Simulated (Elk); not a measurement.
**Cost against accuracy in the optics of W2C**

How far do the settings move the optical read-outs of W2C?

Calculated with Elk 11.2.3 (patched build); DFT, LDA, all-electron APW+lo, Dirac cores, scalar-relativistic bands, independent-particle optical response without local fields.

**1. The structure**

Symmetry: P-3m1, No. 164, trigonal system. Conventional cell: a = 3.070 Å, b = 3.070 Å, c = 4.678 Å, α = 90.00°, β = 90.00°, γ = 120.00°. Nearest to W lie 3 C at 2.13 Å. Nearest to C lie 6 W at 2.13 Å. Farther neighbours are not listed.

Coordinates:

```cif
data_structure
_symmetry_space_group_name_H-M 'P 1'
_symmetry_Int_Tables_number 1
_cell_length_a 3.0700
_cell_length_b 3.0700
_cell_length_c 4.6784
_cell_angle_alpha 90.000
_cell_angle_beta 90.000
_cell_angle_gamma 120.000
_cell_volume 38.19
loop_
_atom_site_label
_atom_site_type_symbol
_atom_site_fract_x
_atom_site_fract_y
_atom_site_fract_z
_atom_site_occupancy
W1 W 0.66667 0.33333 0.25367 1
W2 W 0.33333 0.66667 0.74633 1
C3 C 0.00000 0.00000 0.00000 1
```

**2. Ground state**

The self-consistent density comes first; it also tells whether there is a gap, which decides the occupations and the need for a Drude term.

This step: DFT, LDA, all-electron APW+lo, Dirac cores, scalar-relativistic bands, ground state (Elk 11.2.3 (patched build)).

Input file elk.in:

```
tasks
  0
  120

xctype
  3

nempty
  9

lorbcnd
  .true.

rgkmax
  7.0

swidth
  0.0018375

maxscl
  100

epsengy
  1e-05

sppath
  './'

avec
  5.801545453427 0.000000000000 0.000000000000
  -2.900772726713 5.024285743878 0.000000000000
  0.000000000000 0.000000000000 8.840947613781

atoms
  2
  'W.in'
  2
  0.666666666667 0.333333333333 0.253669000000   0.000 0.000 0.000
  0.333333333333 0.666666666667 0.746331000000   0.000 0.000 0.000
  'C.in'
  1
  0.000000000000 0.000000000000 0.000000000000   0.000 0.000 0.000

ngridk
  12 12 6
```

Run with:

```console
$ OMP_NUM_THREADS=4 elk
```

Numbers of over 12 decimals in the logs are rounded to 6 here.

Output:

```text
┌─────────────────────────┐
│ Elk code version 11.2.3 │
└─────────────────────────┘

All units are atomic (Hartree, Bohr, etc.)

┌─────────────────────────────────────────────────┐
│ Ground-state run starting from atomic densities │
└─────────────────────────────────────────────────┘

Lattice vectors :
   5.801545453       0.000000000       0.000000000
  -2.900772727       5.024285744       0.000000000
   0.000000000       0.000000000       8.840947614

Reciprocal lattice vectors :
   1.083019233      0.6252814457      -0.000000000
[...]
valence                     :    60.00000000
 interstitial                :    5.709245718
 muffin-tins (core leakage)
  species : 1 (W)
[...]
atom 2                    :    71.81217184     ( -0.3018430824E-05)
  species : 2 (C)
   atom 1                    :    4.666410610     (  0.2922904445E-04)
 total in muffin-tins        :    148.2907543
 total calculated charge     :    153.9973045
 total charge                :    154.0000000
 error                       :   0.2695506944E-02

┌──────────────────────────────┐
│ Self-consistent loop stopped │
└──────────────────────────────┘

Wrote STATE.OUT
[key lines of the parts left out:]
total energy                :     -32351.255305577
```

Wall time 29 s (4 threads of Arm Neoverse V1, shared host); peak memory 0.16 GiB.

This step gave:

```
total energy           : -32351 Ha
Fermi energy           : 14.44 eV
DOS at the Fermi level : 1.461 states/eV/cell
```

There are states at the Fermi level within the smearing, so the occupations stay smeared and the carriers get a Drude term.

**3. Independent particles**

With the density converged, the vertical transitions are summed over the zone.

This step: DFT, LDA, all-electron APW+lo, Dirac cores, scalar-relativistic bands, independent-particle optical response without local fields (Elk 11.2.3 (patched build)).

elk.in: that of step 2 with these lines changed.

```diff
@@ -1,4 +1,10 @@
 tasks
-  0
-  120
+  121
+
+optcomp
+  1 1
+  3 3
+
+intraband
+  .true.
 
@@ -17,9 +23,7 @@
 swidth
-  0.0018375
+  0.0055124
 
-maxscl
-  100
-
-epsengy
-  1e-05
+wplot
+  400 100 0
+  0.0 0.58799
```

Run with:

```console
$ OMP_NUM_THREADS=4 elk
```

Output:

```text
┌─────────────────────────────────┐
│ Elk code version 11.2.3 started │
└─────────────────────────────────┘

┌────────────────────┐
│ Current task : 121 │
└────────────────────┘
Info(checkmt): changed muffin-tin radius of species 1 (W) from   2.8000 to   2.4232
Info(checkmt): changed muffin-tin radius of species 2 (C) from   1.8000 to   1.5578

Info(dielectric):
 dielectric tensor written to EPSILON_ij.OUT
 optical conductivity written to SIGMA_ij.OUT
 plasma frequency written to PLASMA_ij.OUT
 for components
  i = 1, j = 1
  i = 3, j = 3

┌──────────────────┐
│ Elk code stopped │
└──────────────────┘
```

The job ended after 5 s (4 threads; peak memory 0.03 GiB).

Numbers from this step:

- Drude plasma energy, first axis: 6.359 eV

The Im ε has structure finer than the step of the table below, so its rows give means over 0.5 eV, whole bins alone (the curve runs from 0.32 to 16.0 eV). Peaks (eV: height): E ∥ x 4.04: 19.9; E ∥ z 2.16: 19.7.

Sum at mesh points, not converged in k. The Im ε by photon energy; means over each step:

| photon energy (eV) | E ∥ x | E ∥ z |
| --- | --- | --- |
| 1.0 | 57.8 | 39.6 |
| 1.5 | 29.8 | 25.6 |
| 2.0 | 22.7 | 17.2 |
| 2.5 | 16.3 | 18.0 |
| 3.0 | 14.7 | 14.8 |
| 3.5 | 17.1 | 15.2 |
| 4.0 | 18.6 | 11.5 |
| 4.5 | 16.9 | 11.9 |
| 5.0 | 14.2 | 10.0 |
| 5.5 | 11.0 | 11.2 |
| 6.0 | 9.02 | 10.7 |
| 6.5 | 7.65 | 11.5 |
| 7.0 | 6.40 | 10.8 |
| 7.5 | 6.88 | 9.81 |
| 8.0 | 6.52 | 8.72 |
| 8.5 | 6.46 | 7.16 |
| 9.0 | 6.39 | 5.94 |
| 9.5 | 5.98 | 5.22 |
| 10.0 | 5.74 | 5.03 |
| 10.5 | 4.62 | 4.18 |
| 11.0 | 3.55 | 3.43 |
| 11.5 | 3.62 | 3.20 |
| 12.0 | 3.29 | 2.85 |
| 12.5 | 3.36 | 3.24 |
| 13.0 | 3.68 | 3.33 |
| 13.5 | 3.27 | 3.62 |
| 14.0 | 2.93 | 3.25 |
| 14.5 | 2.93 | 3.46 |
| 15.0 | 2.73 | 3.33 |
| 15.5 | 1.92 | 2.30 |

**4. Ground state with PBE**

The potential changes, so the ground state is converged anew from the last density.

This step: DFT, PBE, all-electron APW+lo, Dirac cores, scalar-relativistic bands, ground state (Elk 11.2.3 (patched build)).

elk.in: that of step 3 with these lines changed.

```diff
@@ -1,13 +1,7 @@
 tasks
-  121
-
-optcomp
-  1 1
-  3 3
-
-intraband
-  .true.
+  1
+  120
 
 xctype
-  3
+  20
 
@@ -23,7 +17,9 @@
 swidth
-  0.0055124
+  0.0018375
 
-wplot
-  400 100 0
-  0.0 0.58799
+maxscl
+  100
+
+epsengy
+  1e-05
```

Run with:

```console
$ OMP_NUM_THREADS=4 elk
```

Output:

```text
          :     -851.39191755083
 exchange                    :     -646.74543882598
 correlation                 :     -9.247324
 electron entropic           :    -0.44756259931270E-03
 total energy                :     -32364.440040653

Density of states at Fermi energy :    39.73253390
 (states/Hartree/unit cell)

Estimated indirect band gap :   0.2319729533E-02
 from k-point 29 to k-point 54
Estimated direct band gap   :   0.2516470252E-02
 at k-point 29

Charges :
 core                        :    94.00000000
[...]
valence                     :    60.00000000
 interstitial                :    5.755579419
 muffin-tins (core leakage)
  species : 1 (W)
[...]
atom 2                    :    71.78368434     (  0.1538411546E-05)
  species : 2 (C)
   atom 1                    :    4.677051891     (  0.3057152121E-04)
 total in muffin-tins        :    148.2444206
 total calculated charge     :    153.9972905
 total charge                :    154.0000000
 error                       :   0.2709493405E-02

┌──────────────────────────────┐
│ Self-consistent loop stopped │
└──────────────────────────────┘

Wrote STATE.OUT
[key lines of the parts left out:]
total energy                :     -32370.363093773
```

It took 45 s on 4 threads; peak memory 0.18 GiB; 2.7 min of CPU time.

Read-outs, printed or worked out from the files:

```
total energy           : -32370 Ha
Fermi energy           : 14.79 eV
DOS at the Fermi level : 1.420 states/eV/cell
```

**5. Functional PBE**

Another local or semilocal functional on the same cell shows how much of the result is the choice of functional.

This step: DFT, PBE, all-electron APW+lo, Dirac cores, scalar-relativistic bands, independent-particle optical response without local fields (Elk 11.2.3 (patched build)).

elk.in: that of step 4 with these lines changed.

```diff
@@ -1,4 +1,10 @@
 tasks
-  1
-  120
+  121
+
+optcomp
+  1 1
+  3 3
+
+intraband
+  .true.
 
@@ -17,9 +23,7 @@
 swidth
-  0.0018375
+  0.0055124
 
-maxscl
-  100
-
-epsengy
-  1e-05
+wplot
+  400 100 0
+  0.0 0.58799
```

Run with:

```console
$ OMP_NUM_THREADS=4 elk
```

Output:

```text
┌─────────────────────────────────┐
│ Elk code version 11.2.3 started │
└─────────────────────────────────┘

Info(readinput): the functional depends on the density's gradient
 muffin-tin radial points multiplied by    2.00000
 (not where nrmtscf is given)

┌────────────────────┐
│ Current task : 121 │
└────────────────────┘
Info(checkmt): changed muffin-tin radius of species 1 (W) from   2.8000 to   2.4232
Info(checkmt): changed muffin-tin radius of species 2 (C) from   1.8000 to   1.5578

Info(dielectric):
 dielectric tensor written to EPSILON_ij.OUT
 optical conductivity written to SIGMA_ij.OUT
 plasma frequency written to PLASMA_ij.OUT
 for components
  i = 1, j = 1
  i = 3, j = 3

┌──────────────────┐
│ Elk code stopped │
└──────────────────┘
```

Wall time 5.2 s (4 threads); peak memory 0.04 GiB; 20 s of CPU time.

Numbers from this step:

* Drude plasma energy, first axis: 6.363 eV

The Im ε, E ∥ x has structure finer than the step of the table below, so its rows give means over 1 eV, whole bins alone (the curve runs from 0.32 to 16.0 eV). Peaks (eV: height): base run 4.0: 19.9.

The runs together, line E ∥ x. Table of Im ε, E ∥ x by photon energy; means over each step:

| photon energy (eV) | base run | functional PBE |
| --- | --- | --- |
| 1 | 60.5 | 61.1 |
| 2 | 22.4 | 21.9 |
| 3 | 15.3 | 14.7 |
| 4 | 18.1 | 17.5 |
| 5 | 14.0 | 14.0 |
| 6 | 9.23 | 9.33 |
| 7 | 6.61 | 6.66 |
| 8 | 6.65 | 6.61 |
| 9 | 6.38 | 6.33 |
| 10 | 5.56 | 5.73 |
| 11 | 3.71 | 3.85 |
| 12 | 3.34 | 3.41 |
| 13 | 3.62 | 3.72 |
| 14 | 2.95 | 2.99 |
| 15 | 2.60 | 2.55 |

The Drude plasma energy along the first axis stays at 6.36 eV, at 1.5 times the base run's time with the bands' step included (this step alone took 5.2 s, against 5 s).

**6. Ground state with TB-mBJ**

This step: DFT, mBJ, all-electron APW+lo, Dirac cores, scalar-relativistic bands, ground state (Elk 11.2.3 (patched build)).

elk.in: that of step 5 with these lines changed.

```diff
@@ -1,13 +1,10 @@
 tasks
-  121
-
-optcomp
-  1 1
-  3 3
-
-intraband
-  .true.
+  1
+  120
 
 xctype
-  20
+  100 208 12
+
+metagga
+  .true.
 
@@ -23,7 +20,9 @@
 swidth
-  0.0055124
+  0.0018375
 
-wplot
-  400 100 0
-  0.0 0.58799
+maxscl
+  100
+
+epsengy
+  1e-05
```

Run with:

```console
$ OMP_NUM_THREADS=4 elk
```

Output:

```text
0000
 electron entropic           :    -0.43686427435786E-03
 total energy                :     -31700.966651213

Density of states at Fermi energy :    38.58545768
 (states/Hartree/unit cell)

Estimated indirect band gap :   0.1879414044E-02
 from k-point 29 to k-point 54
Estimated direct band gap   :   0.2881637363E-02
 at k-point 29

Charges :
 core                        :    94.00000000
 valence                     :    60.00000000
 interstitial                :    5.755643313
 muffin-tins (core leakage)
  species : 1 (W)
[...]
interstitial                :    5.767212691
 muffin-tins (core leakage)
  species : 1 (W)
[...]
atom 2                    :    71.77896389     (  0.1693794331E-05)
  species : 2 (C)
   atom 1                    :    4.674859538     (  0.2627245068E-04)
 total in muffin-tins        :    148.2327873
 total calculated charge     :    153.9972656
 total charge                :    154.0000000
 error                       :   0.2734422341E-02

Tran-Blaha '09 constant c :    1.178544041

┌──────────────────────────────┐
│ Self-consistent loop stopped │
└──────────────────────────────┘

Wrote STATE.OUT
[key lines of the parts left out:]
total energy                :     -31713.726098154
```

Wall time 4.3 min (4 threads); peak memory 0.45 GiB; 16 min of CPU time.

Numbers from this step:

```
Fermi energy           : 15.04 eV
DOS at the Fermi level : 1.189 states/eV/cell
```

**7. Functional TB-mBJ**

The TB-mBJ potential is a meta-GGA potential fitted to gaps; it has no energy functional, so it serves for bands and spectra only.

This step: DFT, mBJ, all-electron APW+lo, Dirac cores, scalar-relativistic bands, independent-particle optical response without local fields (Elk 11.2.3 (patched build)).

elk.in: that of step 6 with these lines changed.

```diff
@@ -1,4 +1,10 @@
 tasks
-  1
-  120
+  121
+
+optcomp
+  1 1
+  3 3
+
+intraband
+  .true.
 
@@ -20,9 +26,7 @@
 swidth
-  0.0018375
+  0.0055124
 
-maxscl
-  100
-
-epsengy
-  1e-05
+wplot
+  400 100 0
+  0.0 0.58799
```

Run with:

```console
$ OMP_NUM_THREADS=4 elk
```

Output:

```text
┌─────────────────────────────────┐
│ Elk code version 11.2.3 started │
└─────────────────────────────────┘

Info(readinput): parameters set by metagga option
 lmaxi : 2
 gmaxvr :    16.00000000
 nrmtscf :    3.000000000
 msmgmt : 4
 epspot :    1000000.000
 epsengy :   0.1000000000E-05
 rminall :   0.1000000000E-04

┌────────────────────┐
│ Current task : 121 │
└────────────────────┘
Info(checkmt): changed muffin-tin radius of species 1 (W) from   2.8000 to   2.4232
Info(checkmt): changed muffin-tin radius of species 2 (C) from   1.8000 to   1.5578

Info(dielectric):
 dielectric tensor written to EPSILON_ij.OUT
 optical conductivity written to SIGMA_ij.OUT
 plasma frequency written to PLASMA_ij.OUT
 for components
  i = 1, j = 1
  i = 3, j = 3

┌──────────────────┐
│ Elk code stopped │
└──────────────────┘
```

The job ended after 5.4 s (4 threads; peak memory 0.05 GiB).

This step gave:

```
Drude plasma energy, first axis : 6.359 eV
```

TB-mBJ gaps from this build of Elk lie 0.1 to 0.25 eV off published all-electron values in test cases.

The Im ε, E ∥ x has structure finer than the step of the table below, so its rows give means over 1 eV, whole bins alone (the curve runs from 0.32 to 16.0 eV). Peaks (eV: height): base run 4.0: 19.9; functional TB-mBJ 4.0: 19.1.

The runs together, line E ∥ x. Im ε, E ∥ x against photon energy; means over each step:

| photon energy (eV) | base run | functional TB-mBJ |
| --- | --- | --- |
| 1 | 60.5 | 59.0 |
| 2 | 22.4 | 21.7 |
| 3 | 15.3 | 14.6 |
| 4 | 18.1 | 17.6 |
| 5 | 14.0 | 13.9 |
| 6 | 9.23 | 9.10 |
| 7 | 6.61 | 6.65 |
| 8 | 6.65 | 6.60 |
| 9 | 6.38 | 6.29 |
| 10 | 5.56 | 5.70 |
| 11 | 3.71 | 3.80 |
| 12 | 3.34 | 3.35 |
| 13 | 3.62 | 3.72 |
| 14 | 2.95 | 2.95 |
| 15 | 2.60 | 2.70 |

The Drude plasma energy along the first axis stays at 6.36 eV, at 7.8 times the base run's time with the bands' step included (this step alone took 5.4 s, against 5 s).

**8. Ground state with TB-mBJ and spin-orbit coupling**

This step: DFT, mBJ, all-electron APW+lo, Dirac cores, scalar-relativistic bands with second-variational spin-orbit coupling, ground state (Elk 11.2.3 (patched build)).

elk.in: that of step 7 with these lines changed.

```diff
@@ -1,10 +1,4 @@
 tasks
-  121
-
-optcomp
-  1 1
-  3 3
-
-intraband
-  .true.
+  1
+  120
 
@@ -25,8 +19,16 @@
 
+spinorb
+  .true.
+
+cmagz
+  .true.
+
 swidth
-  0.0055124
+  0.0018375
 
-wplot
-  400 100 0
-  0.0 0.58799
+maxscl
+  100
+
+epsengy
+  1e-05
```

Run with:

```console
$ OMP_NUM_THREADS=4 elk
```

Output:

```text
 (target) :    1.065640951     (   1000000.000    )
Absolute change in total energy (target)   :   0.5515167737E-02 (  0.1000000000E-04)

[... 12 loops left out ...]

┌──────────────────┐
│ Loop number : 15 │
└──────────────────┘

Energies :
 Fermi                       :     0.552730
 sum of occupied eigenvalues :     -19823.628725057
 electron kinetic            :      36489.218165518
 core electron kinetic       :      35206.964397329
 Coulomb                     :     -68202.989198197
[...]
total calculated charge     :    153.9972440
 total charge                :    154.0000000
 error                       :   0.2756020636E-02

Moments :
 interstitial                :  -0.3300621800E-21
 muffin-tins
  species : 1 (W)
   atom 1                    :   0.8226946894E-21
   atom 2                    :   0.8226946894E-21
  species : 2 (C)
   atom 1                    :   0.9582487519E-23
 total in muffin-tins        :   0.1654971866E-20
 total moment                :   0.1324909686E-20

Tran-Blaha '09 constant c :    1.179341928

┌──────────────────────────────┐
│ Self-consistent loop stopped │
└──────────────────────────────┘

Wrote STATE.OUT
[key lines of the parts left out:]
total energy                :     -31713.771424352
```

It took 18 min on 4 threads; peak memory 1.2 GiB.

Read-outs, printed or worked out from the files:

- DOS at the Fermi level: 1.182 states/eV/cell
- total moment: 1.32e-21 μB

**9. Spin-orbit coupling, TB-mBJ**

Does spin-orbit coupling matter here? It needs spinor wave functions, so it costs several times more.

This step: DFT, mBJ, all-electron APW+lo, Dirac cores, scalar-relativistic bands with second-variational spin-orbit coupling, independent-particle optical response without local fields (Elk 11.2.3 (patched build)).

elk.in: that of step 8 with these lines changed.

```diff
@@ -1,4 +1,10 @@
 tasks
-  1
-  120
+  121
+
+optcomp
+  1 1
+  3 3
+
+intraband
+  .true.
 
@@ -26,9 +32,7 @@
 swidth
-  0.0018375
+  0.0055124
 
-maxscl
-  100
-
-epsengy
-  1e-05
+wplot
+  400 100 0
+  0.0 0.58799
```

Run with:

```console
$ OMP_NUM_THREADS=4 elk
```

Output:

```text
┌─────────────────────────────────┐
│ Elk code version 11.2.3 started │
└─────────────────────────────────┘

Info(readinput): parameters set by metagga option
 lmaxi : 2
 gmaxvr :    16.00000000
 nrmtscf :    3.000000000
 msmgmt : 4
 epspot :    1000000.000
 epsengy :   0.1000000000E-05
 rminall :   0.1000000000E-04

┌────────────────────┐
│ Current task : 121 │
└────────────────────┘

Warning(chksvso): spin-orbit splittings by the second variation are low [figures from our tests cut]: local-orbitals by j (lorbdm 7 and 8, zora) mend levels alone
Info(checkmt): changed muffin-tin radius of species 1 (W) from   2.8000 to   2.4232
Info(checkmt): changed muffin-tin radius of species 2 (C) from   1.8000 to   1.5578

Warning(init1): few empty states an atom for a second variation :    9.000000000
 they are its basis, with spin, DFT+U, afieldc (12 by default), in Hartree-Fock and RDMFT; 30 and more for pressures

Info(dielectric):
 dielectric tensor written to EPSILON_ij.OUT
 optical conductivity written to SIGMA_ij.OUT
 plasma frequency written to PLASMA_ij.OUT
 for components
  i = 1, j = 1
  i = 3, j = 3

┌──────────────────┐
│ Elk code stopped │
└──────────────────┘
```

The job ended after 19 s (4 threads; peak memory 0.05 GiB; 77 s of CPU time).

Read-outs, printed or worked out from the files:

- Drude plasma energy, first axis: 6.136 eV

TB-mBJ gaps from this build of Elk lie 0.1 to 0.25 eV off published all-electron values in test cases.

The runs together, line E ∥ x. The Im ε, E ∥ x by photon energy; read off at these points:

| photon energy (eV) | functional TB-mBJ | spin-orbit coupling, TB-mBJ |
| --- | --- | --- |
| 0.5 | 104 | 97.4 |
| 1.0 | 57.6 | 58.2 |
| 1.5 | 28.9 | 30.5 |
| 2.0 | 22.2 | 21.0 |
| 2.5 | 15.2 | 14.3 |
| 3.0 | 14.5 | 14.2 |
| 3.5 | 16.3 | 17.0 |
| 4.0 | 19.0 | 18.9 |
| 4.5 | 15.9 | 16.3 |
| 5.0 | 14.5 | 14.5 |
| 5.5 | 11.0 | 10.9 |
| 6.0 | 8.21 | 8.31 |
| 6.5 | 8.19 | 8.15 |
| 7.0 | 6.13 | 6.34 |
| 7.5 | 6.80 | 6.82 |
| 8.0 | 6.52 | 6.62 |
| 8.5 | 6.42 | 6.43 |
| 9.0 | 6.07 | 6.16 |
| 9.5 | 6.66 | 6.46 |
| 10.0 | 5.47 | 5.58 |
| 10.5 | 5.11 | 5.11 |
| 11.0 | 3.56 | 3.59 |
| 11.5 | 3.55 | 3.50 |
| 12.0 | 3.32 | 3.32 |
| 12.5 | 3.14 | 3.14 |
| 13.0 | 3.99 | 3.80 |
| 13.5 | 3.34 | 3.52 |
| 14.0 | 2.87 | 2.88 |
| 14.5 | 3.06 | 3.06 |
| 15.0 | 2.71 | 2.59 |
| 15.5 | 1.89 | 1.91 |

Against “functional TB-mBJ”: The Drude plasma energy along the first axis goes from 6.36 to 6.14 eV, at 4.3 times that run's time with the bands' step included (this step alone took 19 s, against 5.4 s).

**10. Runs side by side**

Times include the step that made the bands; memory is that of the last step alone.

Times are for 4 threads of Arm Neoverse V1, shared host. The runs compared:

| no. | run | Drude plasma energy, first axis (eV) | time | memory (GiB) |
| --- | --- | --- | --- | --- |
| 1 | independent particles | 6.359 | 34 s | 0.03 |
| 2 | functional PBE | 6.363 | 50 s | 0.04 |
| 3 | functional TB-mBJ | 6.359 | 4.4 min | 0.05 |
| 4 | spin-orbit coupling, TB-mBJ | 6.136 | 19 min | 0.05 |

**11. Results**

| Quantity | Value |
| --- | --- |
| Drude plasma energy, first axis | 6.36 eV |

The Drude plasma energy along the first axis moves most in “spin-orbit coupling, TB-mBJ, against functional TB-mBJ” (-4 %). It changes by under 1 % in “functional PBE” and “functional TB-mBJ”. Along x the bare Drude plasma energy is 6.4 eV; Re ε first rises through zero at 2.70 eV, far lower, because interband transitions screen the carriers. Im ε is 15 there, so the loss peak at that energy is weak. Across the runs of step 10 the Drude plasma energy, first axis runs from 6.14 eV (spin-orbit coupling, TB-mBJ) to 6.36 eV (functional PBE), while the wall time spans a factor of 34. The carriers' damping of 0.15 eV is typed, not computed; at 0.8 eV the carriers give 14 % of Im ε along the first axis; the rest comes from the sum over bands, which at low energy also holds close bands and the noise of the mesh. Spin-orbit coupling is left out of the base run although heavy atoms are present. In the base run the sum runs over mesh points 0.22 Å⁻¹ apart with no interpolation, so peaks are partly noise of the mesh, and the Drude plasma energy, a sum over the Fermi surface, isn't converged.

[Machine, clock and banner lines and Python warnings are left out of the logs.]

[Logs are printed without paths, hosts, clocks, repeated set-up lines and the standing remarks that a program may print on its own settings, such as how far it seeks lower states.]

[Hosts, paths, dates, database ids (printed as entryN), source tags and the programs' standing remarks are cut or masked in the printed files.]
